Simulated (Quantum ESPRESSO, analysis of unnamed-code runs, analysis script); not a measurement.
**Hf_Al in AlN (P6_3mc): levels and formation energies (Quantum ESPRESSO)**

Aim: transition levels and formation energies of Hf_Al in AlN (P6_3mc), from a cell of 72 host atoms with 1 Al taken out and 1 Hf put in.

Calculated with Quantum ESPRESSO 7.5; Quantum ESPRESSO plane-wave DFT, PBEsol, GBRV 1.5 PBEsol potentials.

**1. Set-up**

The cell holds 72 atoms: 35 Al, 36 N and 1 Hf. Its edges and angles: a = 9.345 Å, b = 9.345 Å, c = 9.978 Å, α = 90.0°, β = 90.0°, γ = 120.0°. It derives from AlN (space group P6_3mc). Nearest the centre at fractional (0.444, 0.556, 0.500): Hf34 at 0.00 Å, N11 at 1.89 Å, N43 at 1.89 Å, N35 at 1.89 Å, N40 at 1.90 Å, Al9 at 3.08 Å, Al13 at 3.08 Å, Al41 at 3.08 Å.

As a file:

```xyz
72
Lattice="9.3450 0.0000 0.0000 -4.6725 8.0930 0.0000 0.0000 0.0000 9.9778" Properties=species:S:1:pos:R:3 pbc="T T T"
Al    1.5575    0.8992    2.4901
Al    0.0000    1.7984    4.9845
N     1.5575    0.8992    4.3946
N     0.0000    1.7984    1.9002
Al    1.5575    0.8992    7.4790
Al    0.0000    1.7984    9.9734
N     1.5575    0.8992    9.3835
N     0.0000    1.7984    6.8891
Al    0.0000    3.5969    2.4901
Al   -1.5575    4.4961    4.9845
N     0.0000    3.5969    4.3946
N    -1.5575    4.4961    1.9002
Al    0.0000    3.5969    7.4790
Al   -1.5575    4.4961    9.9734
N     0.0000    3.5969    9.3835
N    -1.5575    4.4961    6.8891
Al   -1.5575    6.2945    2.4901
Al   -3.1150    7.1938    4.9845
N    -1.5575    6.2945    4.3946
N    -3.1150    7.1938    1.9002
Al   -1.5575    6.2945    7.4790
Al   -3.1150    7.1938    9.9734
N    -1.5575    6.2945    9.3835
N    -3.1150    7.1938    6.8891
Al    4.6725    0.8992    2.4901
Al    3.1150    1.7984    4.9845
N     4.6725    0.8992    4.3946
N     3.1150    1.7984    1.9002
Al    4.6725    0.8992    7.4790
Al    3.1150    1.7984    9.9734
N     4.6725    0.8992    9.3835
N     3.1150    1.7984    6.8891
Al    3.1150    3.5969    2.4901
Hf    1.5575    4.4961    4.9845
N     3.1150    3.5969    4.3946
N     1.5575    4.4961    1.9002
Al    3.1150    3.5969    7.4790
Al    1.5575    4.4961    9.9734
N     3.1150    3.5969    9.3835
N     1.5575    4.4961    6.8891
Al    1.5575    6.2945    2.4901
Al    0.0000    7.1938    4.9845
N     1.5575    6.2945    4.3946
N     0.0000    7.1938    1.9002
Al    1.5575    6.2945    7.4790
Al    0.0000    7.1938    9.9734
N     1.5575    6.2945    9.3835
N     0.0000    7.1938    6.8891
Al    7.7875    0.8992    2.4901
Al    6.2300    1.7984    4.9845
N     7.7875    0.8992    4.3946
N     6.2300    1.7984    1.9002
Al    7.7875    0.8992    7.4790
Al    6.2300    1.7984    9.9734
N     7.7875    0.8992    9.3835
N     6.2300    1.7984    6.8891
Al    6.2300    3.5969    2.4901
Al    4.6725    4.4961    4.9845
N     6.2300    3.5969    4.3946
N     4.6725    4.4961    1.9002
Al    6.2300    3.5969    7.4790
Al    4.6725    4.4961    9.9734
N     6.2300    3.5969    9.3835
N     4.6725    4.4961    6.8891
Al    4.6725    6.2945    2.4901
Al    3.1150    7.1938    4.9845
N     4.6725    6.2945    4.3946
N     3.1150    7.1938    1.9002
Al    4.6725    6.2945    7.4790
Al    3.1150    7.1938    9.9734
N     4.6725    6.2945    9.3835
N     3.1150    7.1938    6.8891
```

Screening for the image-charge correction: ε∞ = (4.51, 4.51, 4.73) along x, y and z, ε0 = (8.19, 8.19, 9.69) along x, y and z, from a response run on this crystal (DFPT, PBEsol, ph.x of Quantum ESPRESSO) at that run's own cell.

The cell's shortest repeat is 9.3 Å.

**2. Quantum ESPRESSO: the charge states**

Each charge needs its own total energy at its own relaxed structure. These runs start from structures relaxed at a lower cutoff in the same cell. A uniform background keeps charged cells neutral.

Method: Quantum ESPRESSO plane-wave DFT, PBEsol, GBRV 1.5 PBEsol potentials. One state in full; the table below says how the others differ.

The input, pw.in:

```
&CONTROL
  calculation = 'relax'
  prefix = 'pwscf'
  outdir = './tmp'
  pseudo_dir = './pseudo'
  tprnfor = .true.
  disk_io = 'low'
  nstep = 70
  forc_conv_thr = 0.00097
  etot_conv_thr = 0.0001
/
&SYSTEM
  ibrav = 0
  nat = 72
  ntyp = 3
  ecutwfc = 40
  ecutrho = 324
  nbnd = 152
  occupations = 'fixed'
  tot_charge = 1
  nosym = .true.
/
&ELECTRONS
  conv_thr = 7d-08
  electron_maxstep = 100
  mixing_beta = 0.5
/
&IONS
  ion_dynamics = 'bfgs'
/
ATOMIC_SPECIES
Al    26.9815 al_pbesol_v1.uspp.F.UPF
N     14.0070 n_pbesol_v1.2.uspp.F.UPF
Hf   178.4900 hf_pbesol_v1.uspp.F.UPF
CELL_PARAMETERS angstrom
   9.3449669907   -0.0000000009    0.0000000000
  -4.6724836458    8.0929788935    0.0000000000
   0.0000000000    0.0000000000    9.9778323650
ATOMIC_POSITIONS crystal
Al     0.2221696385    0.1107221888    0.2488763617
Al     0.1062563567    0.2172853422    0.4998203413
[... 6 atom lines left out ...]
Al     0.2167184774    0.4416621267    0.2435745945
[... 1 atom line left out ...]
N      0.2065421254    0.4370171755    0.4350591988
[... 1 atom line left out ...]
Al     0.2183459320    0.4425303067    0.7544137398
[... 19 atom lines left out ...]
Al     0.5586588489    0.4416464249    0.2431879960
Hf     0.4448658712    0.5550297280    0.4942950994
N      0.5638891927    0.4366003754    0.4347677743
N      0.4446206350    0.5551476596    0.1963569375
Al     0.5580806005    0.4427561282    0.7544963275
[... 2 atom lines left out ...]
N      0.4449864110    0.5555673739    0.6987023761
Al     0.5580842581    0.7831097560    0.2436437167
[... 1 atom line left out ...]
N      0.5630009540    0.7934199846    0.4352675586
[... 1 atom line left out ...]
Al     0.5577609067    0.7821187165    0.7543550029
[... 26 atom lines left out ...]
N      0.7776261319    0.8887921946    0.6902408834
K_POINTS crystal
1
0.25 0.25 0.25 1.0
```

The input, pp_potential.in:

```
&INPUTPP
  prefix = 'pwscf'
  outdir = './tmp'
  filplot = 'potential.dat'
  plot_num = 11
/
&PLOT
  nfile = 1
  filepp(1) = 'potential.dat'
  iflag = 3
  output_format = 6
  fileout = 'potential.cube'
/
```

Started as:

```console
> OMP_NUM_THREADS=1 mpirun -n 4 pw.x -in pw.in > pw.out
> OMP_NUM_THREADS=1 mpirun -n 4 pp.x -in pp_potential.in > pp_potential.out
```

Output:

```text
[shortened: banners, details of potentials and solvers, and blank lines are left out]
     one sub-group per band group will be used
     scalapack distributed-memory algorithm (size of sub-group:  2*  2 procs)
     bravais-lattice index     =            0
     lattice parameter (alat)  =      17.6594  a.u.
     unit-cell volume          =    5092.3587 (a.u.)^3
     number of atoms/cell      =           72
     number of atomic types    =            3
     number of electrons       =       296.00
     number of Kohn-Sham states=          152
     kinetic-energy cutoff     =      40.0000  Ry
     charge density cutoff     =     324.0000  Ry
     scf convergence threshold =      7.0E-08
     mixing beta               =       0.5000
     number of iterations used =            8  plain     mixing
     energy convergence thresh.=      1.0E-04
     force convergence thresh. =      9.7E-04
     Exchange-correlation= SLA  PW   PSX  PSC
                           (   1   4  10   8   0   0   0)
     nstep                     =           70
     crystal axes: (cart. coord. in units of alat)
               a(1) = (   1.000000  -0.000000   0.000000 )
               a(2) = (  -0.500000   0.866025   0.000000 )
               a(3) = (   0.000000   0.000000   1.067723 )
     PseudoPot. # 1 for Al read from file:
     al_pbesol_v1.uspp.F.UPF
     Pseudo is Ultrasoft + core correction, Zval =  3.0
[...]
PseudoPot. # 2 for N  read from file:
     n_pbesol_v1.2.uspp.F.UPF
     Pseudo is Ultrasoft + core correction, Zval =  5.0
     PseudoPot. # 3 for Hf read from file:
     hf_pbesol_v1.uspp.F.UPF
     Pseudo is Ultrasoft + core correction, Zval = 12.0
[...]
convergence has been achieved in  12 iterations
     Forces acting on atoms (cartesian axes, Ry/au):
     atom    1 type  1   force =    -0.00005449    0.00049107    0.00018366
[...]
Total force =     0.004980     Total SCF correction =     0.000210
[...]
number of scf cycles    =   1
     number of bfgs steps    =   0
     energy             new  =   -1123.5763969660 Ry
     new trust radius        =       0.0014913630 bohr
[...]
ATOMIC_POSITIONS (crystal)
Al               0.2221826078        0.1107542984        0.2488861020
[...]
Self-consistent Calculation
     iteration #  1     ecut=    40.00 Ry     beta= 0.50
     total energy              =   -1123.57641537 Ry
     estimated scf accuracy    <       0.00000571 Ry
     iteration #  2     ecut=    40.00 Ry     beta= 0.50
     total energy              =   -1123.57641668 Ry
     estimated scf accuracy    <       0.00000115 Ry
     iteration #  3     ecut=    40.00 Ry     beta= 0.50
[...]
k = 0.2500 0.4330 0.2341 ( 21770 PWs)   bands (ev):
   -52.7415 -21.7234 -21.7172 -21.6985  -7.5843  -7.2561  -7.2441  -7.1296
[...]
highest occupied, lowest unoccupied level (ev):     7.0298   11.6723
!    total energy              =   -1123.57641690 Ry
     estimated scf accuracy    <       0.00000007 Ry
[...]
convergence has been achieved in   3 iterations
     Forces acting on atoms (cartesian axes, Ry/au):
     atom    1 type  1   force =    -0.00002470    0.00032977    0.00016786
[...]
Total force =     0.003237     Total SCF correction =     0.000618
[...]
bfgs converged in   2 scf cycles and   1 bfgs steps
[...]
End of BFGS Geometry Optimization
     Final energy             =   -1123.5764168994 Ry
[...]
ATOMIC_POSITIONS (crystal)
Al               0.2221826078        0.1107542984        0.2488861020
[...]
JOB DONE.
```

It took 1.7 min on 4 MPI ranks of Arm Neoverse V2, shared host; peak memory 3.6 GiB; 6.8 min of CPU time.

The runs, on 4 MPI ranks of Arm Neoverse V2, shared host:

| charge | moment held (μB) | k-points | occupations | outcome | force calls | largest force component (eV/Å) | time |
| --- | --- | --- | --- | --- | --- | --- | --- |
| +1 | no spin | one point at (¼, ¼, ¼) | fixed | converged | 2 | 0.019 | 1.7 min |
| 0 | 1 | one point at (¼, ¼, ¼) | fixed | converged | 3 | 0.018 | 4.7 min |

**3. Corrections and levels**

A charged cell interacts with its periodic copies and the background. The energy of a point charge, screened by the host's static dielectric constant, removes the leading part. The potential at far atoms (Gaussian weight of 0.7 Å), less the host's and less the model's, gives a shift, which enters times the charge.

The host is the defect-free supercell at the same k-points; band edges come from the unit cell, dense mesh. Chemical potentials: Al (fcc), Hf (hcp) and N (N2 molecule), in the same program.

Quantum ESPRESSO, by state, in eV:

| charge | moment (μB) | energy over the host, electrons at the valence top | point-charge term | shift at far sites | its spread | correction |
| --- | --- | --- | --- | --- | --- | --- |
| +1 | 0 | -2068.16 | 0.261 | 0.229 | 0.045 | 0.490 |
| 0 | 1 | -2063.68 | 0.000 | 0.270 | 0.057 | 0.000 |

Potentials at atomic sites for charge +1, some of the atoms:

| atom | distance from the model charge, at the starting site (Å) | potential less the host's (eV) | point-charge model (eV) |
| --- | --- | --- | --- |
| N40 | 1.986 | 0.101 | -0.379 |
| Al13 | 3.133 | 0.177 | -0.061 |
| Al33 | 3.155 | 0.176 | -0.058 |
| Al26 | 3.164 | 0.162 | -0.045 |
| N19 | 3.645 | 0.273 | 0.006 |
| N64 | 3.651 | 0.280 | 0.009 |
| Al17 | 4.385 | 0.373 | 0.064 |
| N4 | 4.401 | 0.258 | 0.065 |
| N47 | 4.784 | 0.257 | 0.063 |
| Al61 | 5.372 | 0.326 | 0.086 |
| Al25 | 5.377 | 0.359 | 0.086 |
| N23 | 5.682 | 0.347 | 0.112 |
| Al62 | 5.887 | 0.356 | 0.104 |
| N52 | 6.215 | 0.354 | 0.110 |
| Al22 | 7.346 | 0.400 | 0.130 |

Levels between the charges obtained, the lowest state of each, in eV from the valence top:

| level | corrected | uncorrected |
| --- | --- | --- |
| (+1/0) | 3.995 | 4.485 |

Limit set by the element alone; other compounds of these elements are not counted. Chemical potentials from the elements' reference states: Al 0.00 eV, N -2.98 eV, Hf 0.00 eV. Formation energy by charge state (Al-rich; gap 4.08 eV):

| charge | at valence top (eV) | at conduction bottom (eV) | correction included (eV) |
| --- | --- | --- | --- |
| +1 | -1.39 | 2.68 | 0.49 |
| 0 | 2.60 | 2.60 | 0.00 |

Fermi level (eV), lowest formation energy (eV) and a bar from the least value:
```
     0.00      -1.39 
     0.37      -1.02 ###
     0.74      -0.65 ######
     1.11      -0.28 ########
     1.48       0.09 ###########
     1.85       0.46 ##############
     2.22       0.83 #################
     2.59       1.20 ###################
     2.96       1.57 ######################
     3.33       1.94 #########################
     3.71       2.31 ############################
     4.08       2.60 ##############################
```

Limit set by the element alone; other compounds of these elements are not counted. Chemical potentials from the elements' reference states: N 0.00 eV, Al -2.98 eV, Hf 0.00 eV. Formation energy by charge state (N-rich; gap 4.08 eV):

| charge | at valence top (eV) | at conduction bottom (eV) | correction included (eV) |
| --- | --- | --- | --- |
| +1 | -4.38 | -0.30 | 0.49 |
| 0 | -0.38 | -0.38 | 0.00 |

```tsv
Fermi level (eV)	lowest formation energy (eV)
0.00	-4.38
0.37	-4.01
0.74	-3.64
1.11	-3.27
1.48	-2.90
1.85	-2.53
2.22	-2.15
2.59	-1.78
2.96	-1.41
3.33	-1.04
3.71	-0.67
4.08	-0.38
```

**4. Results**

```
gap of the host                                                                                            : 4.08 eV
formation energy at charge plus 1, Fermi level at the valence top, the exchanged atoms from their elements : -1.39 eV
formation energy at charge 0, Fermi level at the valence top, the exchanged atoms from their elements      : 2.60 eV
```

**Reading.** With Quantum ESPRESSO, Hf_Al has (+1/0) at 4.00 eV from the valence top, in doubt (see the remarks), in a gap of 4.08 eV (charges 0 to +1 were run). The largest correction, 0.490 eV at charge +1, is 0.261 eV from the point charge and 0.229 eV from the shift. (+1/0) stands at 4.00 eV corrected and at 4.22 eV with the shift of the neutral cell alone; the second value is within 0.25 eV of a band edge or past it. The correction assumes a bound carrier. (+1/0) lies within 0.15 eV of a band edge, inside the error of the method. At this k-point the host supercell misses the unit cell's energy on a dense mesh by 0.016 eV an atom, so the levels may move on a mesh. Under Al-rich conditions the lowest formation energy of the charges run is negative for Fermi levels from 0.00 to 1.39 eV. Under N-rich conditions the lowest formation energy of the charges run is negative for Fermi levels from 0.00 to 4.08 eV. The foreign element is taken from its own standard phase; compounds that it forms with the host's elements would lower its chemical potential, for oxides and fluorides by several eV, and raise these energies as much, so the negative values may come from the reference alone. Where the chemical potentials rest on the N2 molecule, as in the limit rich in that element, it is taken at 0 K, with no correction of the binding and no zero-point energy. Limits: one k-point off the zone centre stands for the whole zone; PBEsol makes the gap too small and tends to spread out bound carriers; spin–orbit coupling, which can matter with heavy atoms, is left out.

[Logs are printed without paths, hosts, clocks, repeated set-up lines and the standing remarks that a program may print on its own settings, such as how far it seeks lower states.]

[Hosts, paths, dates, database ids (printed as entryN), source tags and the programs' standing remarks are cut or masked in the printed files.]

[Where a table of states has a column of steps, it counts the stored structures, which are thinned; the runs took as many ionic steps or more.]

[For some hosts the program warned that the k-mesh of the response run may be too coarse for force constants and the static dielectric constant; such warnings are not shown here.]
